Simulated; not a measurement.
## PbSe (Clausthalite): a sound gap and some common mistakes

Aim: a reference run on PbSe (Clausthalite), then inputs with one mistake each.

Main program and level: unnamed code; DFT, PBE, plane waves, PAW; PAW set soft_1.

## 1. The starting structure

The structure is cubic, space group Fm-3m (No. 225). Conventional cell: a = 6.121 Å, b = 6.121 Å, c = 6.121 Å, α = 90.00°, β = 90.00°, γ = 90.00°. Pb has 6 Se at 3.06 Å nearest. Se has 6 Pb at 3.06 Å nearest. Farther neighbours and most contacts between anions are not listed.

The cell and positions come from the Crystallography Open Database and are kept as given unless a step says otherwise. Spin-orbit coupling is left out unless a step names it.

## 2. The sound run: PBE bands

Levels along a band path, at the cheap level, show where the edges lie and whether the meshes to come will hold them.

Input file input.yaml:

```yaml
crystal:
  lattice:
    - [0.0, 3.06065, 3.06065]
    - [3.06065, 0.0, 3.06065]
    - [3.06065, 3.06065, 0.0]
  atoms:
    - { symbol: Pb, position: [0.0, 0.0, 0.0] }
    - { symbol: Se, position: [0.5, 0.5, 0.5] }
kpoints:
  mp_grid: { grid: [6, 6, 6] }
  band_path:
    path:
      - [[0.0, 0.0, 0.0], [0.5, 0.0, 0.5], [0.625, 0.25, 0.625]]
      - [[0.375, 0.375, 0.75], [0.0, 0.0, 0.0], [0.5, 0.5, 0.5], [0.5, 0.25, 0.75], [0.5, 0.0, 0.5]]
    npoints: 10
hamiltonian:
  xc: pbe
  pseudopotentials: { kind: paw, paw: { folder: soft_1 } }
scf:
  occupations: { method: fermi_dirac, width: 0.02 }
  n_extra_bands: 4
output:
  eigenvalues: true
  write_density: true
  write_potential: true
  elf: true
  volumetric_format: npy
```

Command:

```bash
> dft run input.yaml --threads 3 --pin off --max-ram 92160MiB --backend cuda --events-out ev --progress --plain --runs-dir out --devices 1 --max-vram 13GiB
```

Numbers of over 12 decimals in the logs are rounded to 6 here.

The program printed:

```text
scf.n_extra_bands = 4 over 15 filled bands (N_el = 30.0): the run solves 19 bands
GPUs: using 1 of 1 available (devices: 1).
Engine: dft, x86_64-unknown-linux-gnu
Pseudopotentials: kind: paw
Pseudopotential: Pb, paw, valence charge 14, recommended cutoff 420 eV (normal), soft_1/Pb.paw
Pseudopotential: Se, paw, valence charge 16, recommended cutoff 420 eV (normal), soft_1/Se.paw
Functional definition: PBE
  parameter kappa = 0.804
  parameter beta = 0.066725
  exchange = pbe_x(kappa = kappa, mu = beta*pi^2/3)
  correlation = pbe_c(beta = beta)
device memory: the entry about to start is reckoned to put 0.8 GiB on a device that reports 48.5 GiB free (of which the cap on the GPU budget leaves the run 13.0 GiB)
GPU FFT provider: cuFFT
GPU libraries: cuBLAS 13.8.2, cuFFT 12.4.0, cuSOLVER 12.3.4
Crystal: 2 atoms, lattice volume = 57.342 Å³
Basis set: ecut = 420 eV, 1139 PW (Γ)
Bands: 19, of which v1, the nominal top of the filled ones, is band 15 counted from 1 (14 counted from 0)
Symmetry: 48 space group operations
Space group: Fm-3m (ITA 225), of the structure as read, at distance tolerance 3.9e-5 Å
k-points: 16 of 216
Non-local potential: Pb, projectors of the file, l = 0: 2, l = 1: 2, l = 2: 2, l = 3: 1
Non-local potential: Se, projectors of the file, l = 0: 2, l = 1: 2, l = 2: 3, l = 3: 1
PAW form: soft (Blöchl's): semilocal exchange-correlation on the pseudo side does not see the compensation charge
PAW one-centre angular grid: Pb, 590 points (default); XC on 64 Gauss nodes
PAW one-centre angular grid: Se, 590 points (default); XC on 64 Gauss nodes
Initial density: superposition of atomic densities (chi_scale 0.1, normalization cell, long waves kept (reshape's long-wave potential 0.00 eV rms))
Initial wavefunctions: pseudopotential atomic-orbital guess
GPU buffer pool allocated for 27000 grid points (all kernels)
GPU transforms: local potential and band sums: pruned to the plane-wave sphere, on 30×30×30
Functional: x = pbe(κ = 0.804, μ = 0.219515), c = pbe(β = 0.066725)
SCF iter   1: F=—  HF=-17379.122015 eV  |F-HF|=—  |Δ(HF+E_count)|=         —  Δρ=2.11e-2  dr2=4.02e-1  ethr=3.10e-3  ⟨swp⟩=6.8  Hψ=1567  notcnv=0
preconditioner: auto → none  [insulator: Δε(μ)=0.450 eV  Ē_g=15.256 eV  σ=0.020 eV  W_gap=1.00  n_scr=14 (ndim 8)  ℏωp=21.9 eV  f_vac=0.000  D(μ)=0.00/eV (n_scr^D=0)  ε∞_Penn≈3.1]
SCF iter   2: F=—  HF=-17379.054235 eV  |F-HF|=—  |Δ(HF+E_count)|=   6.78e-2  Δρ=1.07e-2  dr2=1.01e-1  ethr=1.34e-3  ⟨swp⟩=2.0  Hψ=493  notcnv=0
SCF iter   3: F=—  HF=-17379.035382 eV  |F-HF|=—  |Δ(HF+E_count)|=   1.89e-2  Δρ=1.23e-3  dr2=7.21e-4  ethr=3.37e-4  ⟨swp⟩=2.6  Hψ=444  notcnv=0
SCF iter   4: F=—  HF=-17379.034985 eV  |F-HF|=—  |Δ(HF+E_count)|=   3.97e-4  Δρ=3.54e-4  dr2=2.28e-5  ethr=2.40e-6  ⟨swp⟩=2.0  Hψ=735  notcnv=0
SCF iter   5: F=—  HF=-17379.035068 eV  |F-HF|=—  |Δ(HF+E_count)|=   8.26e-5  Δρ=8.55e-5  dr2=2.19e-6  ethr=7.61e-8  ⟨swp⟩=2.0  Hψ=545  notcnv=0
SCF iter   6: F=—  HF=-17379.035070 eV  |F-HF|=—  |Δ(HF+E_count)|=   1.97e-6  Δρ=2.45e-5  dr2=1.11e-7  ethr=7.31e-9  ⟨swp⟩=2.0  Hψ=544  notcnv=0
SCF iter   7: F=-17379.035070 eV  HF=-17379.035070 eV  |F-HF|=8.01e-9  |Δ(HF+E_count)|=   5.93e-7  Δρ=3.35e-6  dr2=3.11e-9  ethr=3.33e-10  ⟨swp⟩=3.2  Hψ=1063  notcnv=0
SCF 1 converged in 7 iterations: F = -17379.035070 eV  dr2 = 3.11e-9
[...]
device memory: the entry about to start is reckoned to put 1.1 GiB on a device that reports 46.3 GiB free (of which the cap on the GPU budget leaves the run 13.0 GiB)
NSCF: frozen V_eff on 62 k-points, pencils in batches of 32, up to order 84
SCF converged after 7 iterations
Free energy (F): -17379.035070 eV
Harris-Foulkes:  -17379.035070 eV  (|F-HF|=8.01e-9)
Internal energy: -17379.035063 eV  (E = F + TS)
E sigma→0 (E₀):  -17379.035066 eV
Entropy (-TS):   -0.000008 eV (-0.004 meV/atom)
Fermi energy:    9.102290 eV
--- Per-component energies (eV) ---
  E_band       = -427.306353
  E_kinetic    = 402.966832
  E_local      = -3718.723924  (includes V_loc(G=0)·N_el)
  E_nonlocal   = -49.222934
  E_hartree    = 1810.638041
  E_xc         = -292.071255
  E_vxc        = -229.618958  (∫ρ·V_xc dr)
  E_paw        = -12520.914192  (= ΣΔE_a)
  E_vpaw       = -453.982108  (= ΣTr[D̂ρ^β])
  E_aug_tail   = -0.000372  (compensation charges beyond the density's cutoff)
  E_ewald      = -3011.707258
  E_smearing   = -0.000008  (= −TS)
  E_closure    = 0.000000  (closes the sum)
  Σ components = -17379.035070   (vs F -17379.035070, Δ=0.00e0)
--- Band table (eV; the first three rows and the last of 16) ---
  k-point 0: bands = [... 11 lower, 2.6507, 7.0756, 7.0756, 7.0756, 13.6721, 13.6721, 13.6721, 15.4801]
  k-point 1: bands = [... 11 lower, 1.9935, 7.1483, 7.1483, 7.5270, 12.0901, 12.6210, 12.6210, 15.2814]
  k-point 2: bands = [... 11 lower, 0.7865, 7.3445, 7.3445, 8.2829, 10.3005, 11.2414, 11.2414, 16.0478]
  k-point 15: bands = [... 11 lower, 1.0770, 4.3287, 5.1800, 7.3206, 11.9140, 13.3348, 14.4457, 15.5146]
```

It took 5.1 s on 1 × NVIDIA H100 80GB HBM3 (shared by 6 runs) with 3 threads of AMD EPYC 7R13 (Zen 3), shared host; peak memory 0.9 GiB; 4.3 s of CPU time.

The column dr2 measures how far the density is from self-consistency, as an energy; F and HF (Harris–Foulkes) agree once it is small.

Numbers from this step:

| Item | Value |
| --- | --- |
| filled bands | 15 |
| gap | 0.2953 eV |
| valence top at | L |
| conduction bottom at | L |
| least direct gap | 0.2953 eV |

The gap is direct, at (0.500, 0.500, 0.500).

## 3. Faulty input 1

input.yaml, the sections that differ from step 2:

```yaml
kpoints:
  mp_grid: { grid: [6, 6, 6] }
  band_path:
    path:
      - [0.0, 0.0, 0.0]
      - [0.5, 0.0, 0.5]
      - [0.625, 0.25, 0.625]
      - [0.375, 0.375, 0.75]
      - [0.5, 0.5, 0.5]
      - [0.5, 0.25, 0.75]
    npoints: 1
scf:
  occupations: { method: fermi_dirac, width: 0.02 }
  n_extra_bands: 4
  max_iter: 60
basis:
  ecutwfc: 80
# crystal, hamiltonian, output: as in step 2
```

The program printed:

```text
Warning: basis.ecutwfc = 80 eV is below the records' recommended 420 eV, and the density's cutoff is lower with it unless basis.ecutrho_ratio is high enough to keep the records' density cutoff: compare with a run at a higher cutoff
Warning: basis.ecutrho_ratio 4 (ecutrho = 320 eV, dense FFT grid 15×15×15): the grid does not resolve the core-correction charge of Pb (measure 1.63 e/Å^2.5), Se (0.72); warned from 0.08. The energy and each atom's force then go with where the atoms sit on the grid: [figures from the program's tests cut] If this deck is also warned that a cutoff or its ratio is below what is recommended, mend that before anything bel [...]
[...]
GPUs: using 1 of 1 available (devices: 1).
[...]
GPU FFT provider: cuFFT
GPU libraries: cuBLAS 13.8.2, cuFFT 12.4.0, cuSOLVER 12.3.4
Crystal: 2 atoms, lattice volume = 57.342 Å³
Basis set: ecut = 80 eV, 89 PW (Γ)
Bands: 19, of which v1, the nominal top of the filled ones, is band 15 counted from 1 (14 counted from 0)
[... 1 set-up line left out ...]
[...]
k-points: 16 of 216
[...]
GPU buffer pool allocated for 3375 grid points (all kernels)
[...]
SCF iter   1: F=—  HF=-16989.784328 eV  |F-HF|=—  |Δ(HF+E_count)|=         —  Δρ=7.99e-1  dr2=2.80e2  ethr=3.10e-3  ⟨swp⟩=4.5  Hψ=1522  notcnv=0
[...]
SCF iter   9: F=-16772.979812 eV  HF=-16772.979812 eV  |F-HF|=9.82e-11  |Δ(HF+E_count)|=  7.02e-10  Δρ=4.84e-7  dr2=1.45e-10  ethr=2.32e-11  ⟨swp⟩=1.0  Hψ=827  notcnv=0
SCF 1 converged in 9 iterations: F = -16772.979812 eV  dr2 = 1.45e-10
[...]
NSCF: frozen V_eff on 6 k-points
SCF converged after 9 iterations
Free energy (F): -16772.979812 eV
[...]
Internal energy: -16772.979812 eV  (E = F + TS)
E sigma→0 (E₀):  -16772.979812 eV
Fermi energy:    8.579403 eV
[...]
--- Band table (eV; the first three rows and the last of 16) ---
  k-point 0: bands = [... 11 lower, 3.9249, 5.8478, 5.8478, 5.8478, 12.7767, 12.7767, 12.7767, 14.9527]
  k-point 1: bands = [... 11 lower, -3.7570, 5.5298, 5.7329, 5.7329, 11.8189, 12.4755, 12.4755, 17.1024]
  k-point 2: bands = [... 11 lower, -3.5568, 4.8580, 6.5862, 6.5862, 10.1190, 12.8110, 12.8110, 18.5692]
  k-point 15: bands = [... 11 lower, -2.5616, 3.5491, 4.0085, 5.2258, 12.0099, 12.1863, 13.0479, 18.7015]
```

It took 8 s on 1 × NVIDIA H100 80GB HBM3 (shared by 6 runs) with 3 threads; peak memory 0.9 GiB.

It printed:

| Item | Value |
| --- | --- |
| Fermi energy | 8.579 eV |
| gap | 1.979 eV |
| least direct gap | 1.979 eV |

**Question.** What is wrong here?

The run ended normally, though the input holds a fault or crude settings.

The fault: cutoff far too low. The basis can't hold the pseudo-orbitals, so levels and energy are far off. The gap by band count reads 1.98 eV against 0.30 eV.

## 4. Faulty input 2

input.yaml, the sections that differ from step 3:

```yaml
kpoints:
  mp_grid: { grid: [6, 6, 6] }
scf:
  occupations: { method: fixed }
  n_extra_bands: 4
output:
  eigenvalues: true
basis:
  ENCUT: 500
# crystal, hamiltonian: as in step 3
```

The program printed:

```text
Error: YAML parse error: error: line 20 column 3: unknown field `ENCUT`, expected one of ecutwfc, ecutrho_ratio, smooth_cutoff_half_width, xc_grid, low_memory, fft_grid_basis, precision, gaussian, splines
  --> <input>:20:3
   |
18 |   eigenvalues: true
19 | basis:
20 |   ENCUT: 500
   |   ^ unknown field `ENCUT`, expected one of ecutwfc, ecutrho_ratio, smooth_cutoff_half_width, xc_grid, low_memory, fft_grid_basis, precision, gaussian, splines
21 | checkpoint: { write: ck, compress: false, write_wavefunctions: fals…
   |
```

Wall time 0.04 s (3 threads); peak memory 0.028 GiB.

**Question.** What is wrong here?

The run ended with an error.

The program's message: “Error: YAML parse error: error: line 20 column 3: unknown field `ENCUT`, expected one of ecutwfc, ecutrho_ratio, smooth_cutoff_half_width, xc_grid, low_memory, fft_grid_basis, precision, gaussian, spl …”

The fault: a key or word of another program. The word belongs to another program; here the wavefunction cutoff is basis.ecutwfc, the mesh kpoints.mp_grid and the screened hybrid hse06.

## 5. Faulty input 3

input.yaml, the sections that differ from step 4:

```yaml
kpoints:
  mp_grid: { grid: [6, 6, 6] }
  band_path:
    path:
      - [0.0, 0.0, 0.0]
      - [0.5, 0.0, 0.5]
      - [0.625, 0.25, 0.625]
      - [0.375, 0.375, 0.75]
      - [0.5, 0.5, 0.5]
      - [0.5, 0.25, 0.75]
    npoints: 1
scf:
  occupations: { method: fixed }
  n_extra_bands: 4
  max_iter: 3
# crystal, hamiltonian, output: as in step 4
# basis: removed
```

The program printed:

```text
scf.n_extra_bands = 4 over 15 filled bands (N_el = 30.0): the run solves 19 bands
GPUs: using 1 of 1 available (devices: 1).
[... 9 set-up lines left out ...]
device memory: the entry about to start is reckoned to put 0.8 GiB on a device that reports 52.3 GiB free (of which the cap on the GPU budget leaves the run 13.0 GiB)
GPU FFT provider: cuFFT
GPU libraries: cuBLAS 13.8.2, cuFFT 12.4.0, cuSOLVER 12.3.4
Crystal: 2 atoms, lattice volume = 57.342 Å³
Basis set: ecut = 420 eV, 1139 PW (Γ)
Bands: 19, of which v1, the nominal top of the filled ones, is band 15 counted from 1 (14 counted from 0)
[... 2 set-up lines left out ...]
k-points: 16 of 216
[... 7 set-up lines left out ...]
GPU buffer pool allocated for 27000 grid points (all kernels)
GPU transforms: local potential and band sums: pruned to the plane-wave sphere, on 30×30×30
[... 1 set-up line left out ...]
iter 1 solved again at ethr=1.34e-3 eV; its pass at ethr=3.10e-3 eV (dr2=4.02e-1 eV) is discarded
SCF iter   1: F=—  HF=-17379.122575 eV  |F-HF|=—  |Δ(HF+E_count)|=         —  Δρ=2.11e-2  dr2=4.01e-1  ethr=1.34e-3  ⟨swp⟩=4.8  Hψ=3389  notcnv=0
preconditioner: auto → none  [insulator: Δε(μ)=0.450 eV  Ē_g=15.256 eV  n_scr=14 (ndim 8)  ℏωp=21.9 eV  f_vac=0.000  ε∞_Penn≈3.1]
SCF iter   2: F=—  HF=-17379.042055 eV  |F-HF|=—  |Δ(HF+E_count)|=   8.05e-2  Δρ=9.13e-3  dr2=4.58e-2  ethr=1.34e-3  ⟨swp⟩=6.4  Hψ=2125  notcnv=0
SCF iter   3: F=—  HF=-17379.034052 eV  |F-HF|=—  |Δ(HF+E_count)|=   8.00e-3  Δρ=4.23e-3  dr2=9.99e-3  ethr=1.53e-4  ⟨swp⟩=4.7  Hψ=2039  notcnv=0
Error: did not converge after 3 iterations: dr2 = 9.99e-3 (threshold 1.00e-7), under the density mixer `msr1`, which `scf.mixing.algorithm: auto` chose by the deck's other keys (type `scf.mixing.algorithm: msr1` to keep it); at k-index 3, counted from 0 in this SCF's own list of k-points, the highest band that the last eigensolve's fill by count filled, 8.921984 eV, and the lowest that it left empty, 9.215111 eV, lay [...]
```

It took 8.4 s on 1 × NVIDIA H100 80GB HBM3 (shared by 6 runs) with 3 threads; peak memory 0.86 GiB.

What is wrong here?

No converged result was reached; the numbers in the log don't describe the system.

The program's message: “Error: did not converge after 3 iterations: dr2 = 9.99e-3 (threshold 1.00e-7), under the density mixer `msr1`, which `scf.mixing.algorithm: auto` chose by the deck's other keys (type `scf.mixing.algor …”

The fault: too few SCF iterations. The loop ends before the density is self-consistent.

## 6. Faulty input 4

input.yaml, the sections that differ from step 5:

```yaml
kpoints:
  mp_grid: { grid: [3, 3, 3] }
scf:
  occupations: { method: fermi_dirac, width: 0.02 }
  n_extra_bands: 4
output:
  eigenvalues: true
  write_density: true
  write_potential: true
  elf: true
  volumetric_format: npy
# crystal, hamiltonian: as in step 5
```

The program printed:

```text
[...]
GPUs: using 1 of 1 available (devices: 1).
[...]
concurrent solve slots: 2 of 3 are kept, ahead of what memory takes: no pass of the eigensolver takes more rounds on 2
[...]
GPU FFT provider: cuFFT
GPU libraries: cuBLAS 13.8.2, cuFFT 12.4.0, cuSOLVER 12.3.4
Crystal: 2 atoms, lattice volume = 57.342 Å³
Basis set: ecut = 420 eV, 1139 PW (Γ)
Bands: 19, of which v1, the nominal top of the filled ones, is band 15 counted from 1 (14 counted from 0)
[... 1 set-up line left out ...]
[...]
k-points: 4 of 27
[...]
GPU buffer pool allocated for 27000 grid points (all kernels)
[...]
SCF iter   1: F=—  HF=-17379.228232 eV  |F-HF|=—  |Δ(HF+E_count)|=         —  Δρ=2.01e-2  dr2=3.62e-1  ethr=3.10e-3  ⟨swp⟩=6.5  Hψ=368  notcnv=0
[...]
SCF iter   7: F=-17379.146578 eV  HF=-17379.146578 eV  |F-HF|=6.76e-9  |Δ(HF+E_count)|=   3.22e-7  Δρ=4.47e-6  dr2=6.81e-9  ethr=3.33e-10  ⟨swp⟩=4.2  Hψ=279  notcnv=0
SCF 1 converged in 7 iterations: F = -17379.146578 eV  dr2 = 6.81e-9
[...]
SCF converged after 7 iterations
Free energy (F): -17379.146578 eV
[...]
Internal energy: -17379.146578 eV  (E = F + TS)
E sigma→0 (E₀):  -17379.146578 eV
Fermi energy:    9.271584 eV
[...]
--- Band table (eV) ---
  k-point 0: bands = [... 11 lower, 2.6311, 7.0475, 7.0475, 7.0475, 13.6591, 13.6591, 13.6591, 15.4656]
  k-point 1: bands = [... 11 lower, 0.7717, 7.3154, 7.3154, 8.2591, 10.2840, 11.2282, 11.2282, 16.0330]
  k-point 2: bands = [... 11 lower, 1.3900, 5.7682, 6.0009, 6.0009, 12.8561, 13.0208, 14.0484, 14.0484]
  k-point 3: bands = [... 11 lower, 0.6851, 4.6572, 6.5591, 7.0424, 11.6307, 12.2055, 14.0134, 15.7849]
```

The job ended after 3.8 s (1 × NVIDIA H100 80GB HBM3 (shared by 6 runs) with 3 threads; peak memory 0.9 GiB; 3.8 s of CPU time).

It printed:

```
Fermi energy     : 9.272 eV
gap              : 2.025 eV
least direct gap : 2.025 eV
```

What is wrong here?

The run ended normally, though the input holds a fault or crude settings.

The fault: gap read off a coarse mesh, no band path. The gap is then the least over a few points, which may miss the edges; the density is rough too. The gap by band count reads 2.02 eV against 0.30 eV.

## 7. Summary of results

```
sound run                                : gap 0.30 eV
cutoff far too low                       : converged, gap 1.98 eV
a key or word of another program         : refused
too few SCF iterations                   : not converged
gap read off a coarse mesh, no band path : converged, gap 2.02 eV
```

What this shows: 2 of the 4 faulty inputs ran to the end and printed a gap: a normal exit is no proof of a sound input, and warnings, forces and pressure in the log are worth a look.

[Paths, hosts, dates, memory and timing lines, banners, echoed tables and standing remarks are left out of the program output.]

[Logs are printed without paths, hosts, clocks, repeated set-up lines and the standing remarks that a program may print on its own settings, such as how far it seeks lower states.]

[Runs of the session that timed out or met a known fault of the program may be left out.]

[Cells called generated may have been cut or substituted from an entry of the Crystallography Open Database or the Materials Project.]

[Hosts, paths, dates, database ids (printed as entryN), source tags and the programs' standing remarks are cut or masked in the printed files.]
